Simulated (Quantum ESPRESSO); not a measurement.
# Landau coefficients, spin susceptibility and a predicted holding field for CsCl-type MnV from fixed-moment calculations

## Problem

MnV in the CsCl structure (space group Pm-3m) has one manganese and one vanadium atom in the cell. Whether such a metal magnetises by itself, and how strongly it responds to a field if it does not, can be read from the cost in energy of imposing a small uniform moment.

Density-functional calculations (PBEsol, no spin-orbit coupling) were made with the total spin moment $M$ of the cell held fixed. The occupations follow a Fermi-Dirac function whose width corresponds to an electronic temperature far above room temperature. What is called energy below is therefore the electronic free energy at that temperature, and $h$ is its derivative. No correction to zero width is made. The starting structure was taken from the Crystallography Open Database, and cell and positions were the same at all moments. The field $h$ that holds each of five moments is given in the first two columns of the fit table below. A sixth moment, $M^*$, is withheld from the fit.

| quantity | symbol | value | unit | origin |
| --- | --- | --- | --- | --- |
| withheld moment a cell | $M^*$ | 0.45 | μB | setting of the series |
| moment of the last fitted row | $M_l$ | 0.375 | μB | setting of the series |
| energy there, less that without spin polarisation | $E_l$ | 50.31 | meV | computed [1] |

[1] Computed: Quantum ESPRESSO 7.5, DFT, PBEsol, plane waves with GBRV 1.5 PBEsol potentials, no spin-orbit coupling.

Constants: $\mu_B$ = 9.2740×10⁻²⁴ J/T; $e$ = 1.6022×10⁻¹⁹ C.

1. Fit a Landau form with two coefficients to the five moments in an Arrott plot, and decide whether the state without moment is stable against a small uniform one.
2. Find the spin susceptibility at small moment.
3. Predict the holding field and the energy at $M^*$, with a standard error for the extrapolated ordinate.
4. Decide whether the fitted line may be continued to still larger moments.

## Solution

### From the energy to a straight line

Without spin-orbit coupling or an applied field, reversing all spins leaves the energy unchanged, so its expansion holds only even powers:

$$E(M)=\tfrac12 AM^2+\tfrac14 BM^4+\tfrac16 CM^6+\dots$$

The holding field is the derivative $h=dE/dM$. In a fixed-moment run the two spin directions have separate Fermi levels. Raising $M$ by $2\mu_B$ moves one electron from the lower level to the higher, so $h$ is half their difference per $\mu_B$. The approximation is to stop after the quartic term. Division by $M$ then gives

$$Y\equiv\frac{h}{M}=A+BX,\qquad X\equiv M^2.$$

A positive $A$ means that a small uniform moment costs energy; a negative one means that it grows by itself.

### Fitting the coefficients

Fitted rows; u = X less its mean, w = Y less its mean; the sums of the last two columns are S_xx and S_xy (computed: Quantum ESPRESSO 7.5, DFT, PBEsol, plane waves with GBRV 1.5 PBEsol potentials, no spin-orbit coupling):

| M (μB) | h (meV/μB) | X (μB²) | Y (meV/μB²) | u | w | u² | u·w |
| --- | --- | --- | --- | --- | --- | --- | --- |
| 0.075 | 56.1 | 0.0056 | 748.0 | −0.05626 | 27.02 | 0.003165 | −1.520 |
| 0.150 | 115.6 | 0.0225 | 770.7 | −0.03936 | 49.72 | 0.001549 | −1.957 |
| 0.225 | 167.3 | 0.0506 | 743.6 | −0.01126 | 22.62 | 0.000127 | −0.255 |
| 0.300 | 208.7 | 0.0900 | 695.7 | 0.02814 | −25.28 | 0.000792 | −0.711 |
| 0.375 | 242.6 | 0.1406 | 646.9 | 0.07874 | −74.08 | 0.006200 | −5.833 |
| sum |  | 0.3093 | 3604.9 |  |  | 0.011833 | −10.276 |
| mean |  | 0.06186 | 720.98 |  |  |  |  |

The least-squares slope is

$$B=\frac{S_{xy}}{S_{xx}}=\frac{-10.276}{0.011833}=-868.4\ \text{meV}/\mu_B^4,$$

and the intercept is

$$A=\bar Y-B\bar X=720.98+868.4\times0.06186=774.70\ \text{meV}/\mu_B^2.$$

The intercept is positive, and so is every $Y$ in the table. At the electronic temperature of these runs, the state without moment is therefore stable against a small uniform moment; a lower temperature is not tested here. This does not exclude an order that alternates from cell to cell, which a two-atom cell cannot hold.

Residuals of the line, Y less (intercept + slope × X) (arithmetic):

| X | Y | line | residual |
| --- | --- | --- | --- |
| 0.0056 | 748.0 | 769.84 | −21.84 |
| 0.0225 | 770.7 | 755.16 | 15.54 |
| 0.0506 | 743.6 | 730.76 | 12.84 |
| 0.0900 | 695.7 | 696.54 | −0.84 |
| 0.1406 | 646.9 | 652.60 | −5.70 |

The scatter $s$ is the root of the sum of the squared residuals divided by $n-2=3$, which gives $s=17\ \text{meV}/\mu_B^2$. The residuals have a pattern: both end rows lie below the line, and the second and third rows lie above it. Rounding of $h$ is far too small to cause this. It may be structure in the density of states, or an effect of the finite $k$ mesh; these rows do not separate the two. The pattern also limits what the coefficients mean. From the first row to the second $Y$ rises, opposite to the sign of $B$. The fitted $B$ is thus a mean slope over the five rows and not the quartic coefficient at $M=0$, and $A$ is the intercept that goes with it.

### Susceptibility at small moment

Near $M=0$ the field is $h=AM$. As $h$ is $\mu_B$ times the induction,

$$\chi=\frac{dM}{dB_{\rm ind}}=\frac{\mu_B}{A}
=\frac{9.2740\times10^{-24}}{1.6022\times10^{-19}}\times\frac{10^3}{774.70}
=7.47\times10^{-5}\ \mu_B/\text{T per cell}.$$

The factor $10^3$ turns eV into meV. An induction of 10 T thus gives a spin moment of less than a thousandth of $\mu_B$ per cell. This value rests on the intercept of the five-row line, 774.70. A line through the first two rows alone would meet the axis below the first row's 748.0. Because $\chi\propto1/A$, that choice would make $\chi$ larger by several per cent. The smearing is a separate source of error: $\chi$ belongs to the high electronic temperature of the runs, and its shift towards zero width is not determined here. The doubt from the choice of rows must therefore not be read as the whole error. A measured susceptibility would also contain the orbital part, which in transition metals with partly filled d bands can rival the spin part, and the effect of spin fluctuations. Neither is in $A$.

### Field and energy at the withheld moment

With $X^*=0.4500^2=0.2025\ \mu_B^2$, the field is

$$h^*=M^*(A+BX^*)=0.4500\,(774.70-868.4\times0.2025)=269\ \text{meV}/\mu_B.$$

As an induction this is

$$B^*=\frac{269\times10^{-3}\times1.6022\times10^{-19}}{9.2740\times10^{-24}}=4650\ \text{T},$$

which is a device of the calculation, not a laboratory field.

Integrating $h$ from the last fitted moment gives the energy relative to the state without spin polarisation:

$$E^*=E_l+\frac A2\left(X^*-M_l^2\right)+\frac B4\left(X^{*2}-M_l^4\right).$$

The quadratic part is

$$\frac{774.70}{2}\,(0.2025-0.3750^2)=23.97\ \text{meV},$$

and the quartic part is

$$-\frac{868.4}{4}\,(0.2025^2-0.3750^4)=-\frac{868.4}{4}\times0.02123=-4.609\ \text{meV}.$$

Hence

$$E^*=50.31+23.97-4.609=69.7\ \text{meV}.$$

The withheld point lies outside the fitted range, so the error of the slope counts heavily:

$$\sigma_{\rm pred}=s\sqrt{1+\frac1n+\frac{(X^*-\bar X)^2}{S_{xx}}}
=17\sqrt{1+\frac15+\frac{0.1406^2}{0.011833}}=29\ \text{meV}/\mu_B^2.$$

The scatter is mostly misfit, not random error, so this is a guide without a confidence level.

### How far the line can be continued

The line gives $dh/dM=A+3BM^2$. With $B<0$ this stiffness falls as the moment grows and vanishes at $M^2=-A/(3B)$, or $M$ near $0.55\,\mu_B$. Beyond that the predicted field would decrease, the sign of a metamagnetic step. Two further calculations test this.

Further members of the series, neither fitted nor withheld (far from the free moment, or at it) (computed: Quantum ESPRESSO 7.5, DFT, PBEsol, plane waves with GBRV 1.5 PBEsol potentials, no spin-orbit coupling):

| M (μB) | h (meV/μB) |
| --- | --- |
| 0.525 | 296.5 |
| 0.600 | 320.5 |

The computed field still rises, by 24.0 meV/$\mu_B$ between these two moments. The step is therefore a product of the truncated expansion, at least in this range, and the line should not be used there.

Nor would a single $M^6$ term fitted to the five rows repair it. Their residuals ask for a downward bend in $Y$, hence $C<0$, which would make the field turn over sooner.

| step | symbol | value | unit |
| --- | --- | --- | --- |
| slope B | $B$ | −868.4 | meV/μB⁴ |
| intercept A | $A$ | 774.70 | meV/μB² |
| scatter about the line | $s$ | 17 | meV/μB² |
| X at the withheld moment | $X^*$ | 0.2025 | μB² |
| predicted holding field | $h^*$ | 269 | meV/μB |
| the same as an induction | $B^*$ | 4650 | T |
| predicted energy, the last row's plus the integral of h | $E^*$ | 69.7 | meV |
| standard error of Y at the withheld row | $\sigma_{\rm pred}$ | 29 | meV/μB² |
| spin susceptibility at small moment | $\chi$ | 7.47×10⁻⁵ | μB/T a cell |

### Weighing the prediction

| quantity | by hand | reference | unit | hand value less reference |
| --- | --- | --- | --- | --- |
| holding field at the withheld moment | 269 | 271 (a) | meV/μB | −2.0 (−0.7 %) |
| energy there, less that without spin polarisation | 69.7 | 69.6 (a) | meV | +0.10 |

(a) Full calculation of the withheld moment, by Quantum ESPRESSO 7.5, DFT, PBEsol, plane waves with GBRV 1.5 PBEsol potentials, no spin-orbit coupling.

The reference is the same kind of calculation made at the withheld moment, with the same smearing, so the comparison tests the extrapolation and neither PBEsol nor the smearing. Nor does it test $A$ and $B$ as coefficients at $M=0$, since the withheld moment lies beyond the other end of the fitted range. The field is too low by 2.0 meV/$\mu_B$, or 0.7 %. In $Y$ this is about 4 meV/$\mu_B^2$, well inside the standard error of 29.

The hit is closer than the line deserves. At the last fitted row the line lies 5.70 meV/$\mu_B^2$ above the computed value; at the withheld moment it lies below. It is too steep in this interval and happens to cross the computed curve within it, so an error of height and an error of slope nearly cancel.

The energies differ by only 0.10 meV, one unit of the last figure, but 50.31 meV of the total was taken from the full calculation. Only the remaining increment, about 19 meV, is tested. There the same crossing helps again: the line's field is about 2 meV/$\mu_B$ too high at the start of the interval and about as much too low at its end, and the integral largely removes both errors.

Wall times in the study that this comes from, which may hold more runs than are used here (Quantum ESPRESSO's pw.x, SCF, PBEsol, spin-polarised, MnV, 2 atoms, k-mesh 10×10×10, cutoff 544.2 eV): 10 runs, 15 to 25 s each, on 2 MPI ranks of Intel Xeon Platinum 8488C (Sapphire Rapids), shared host.
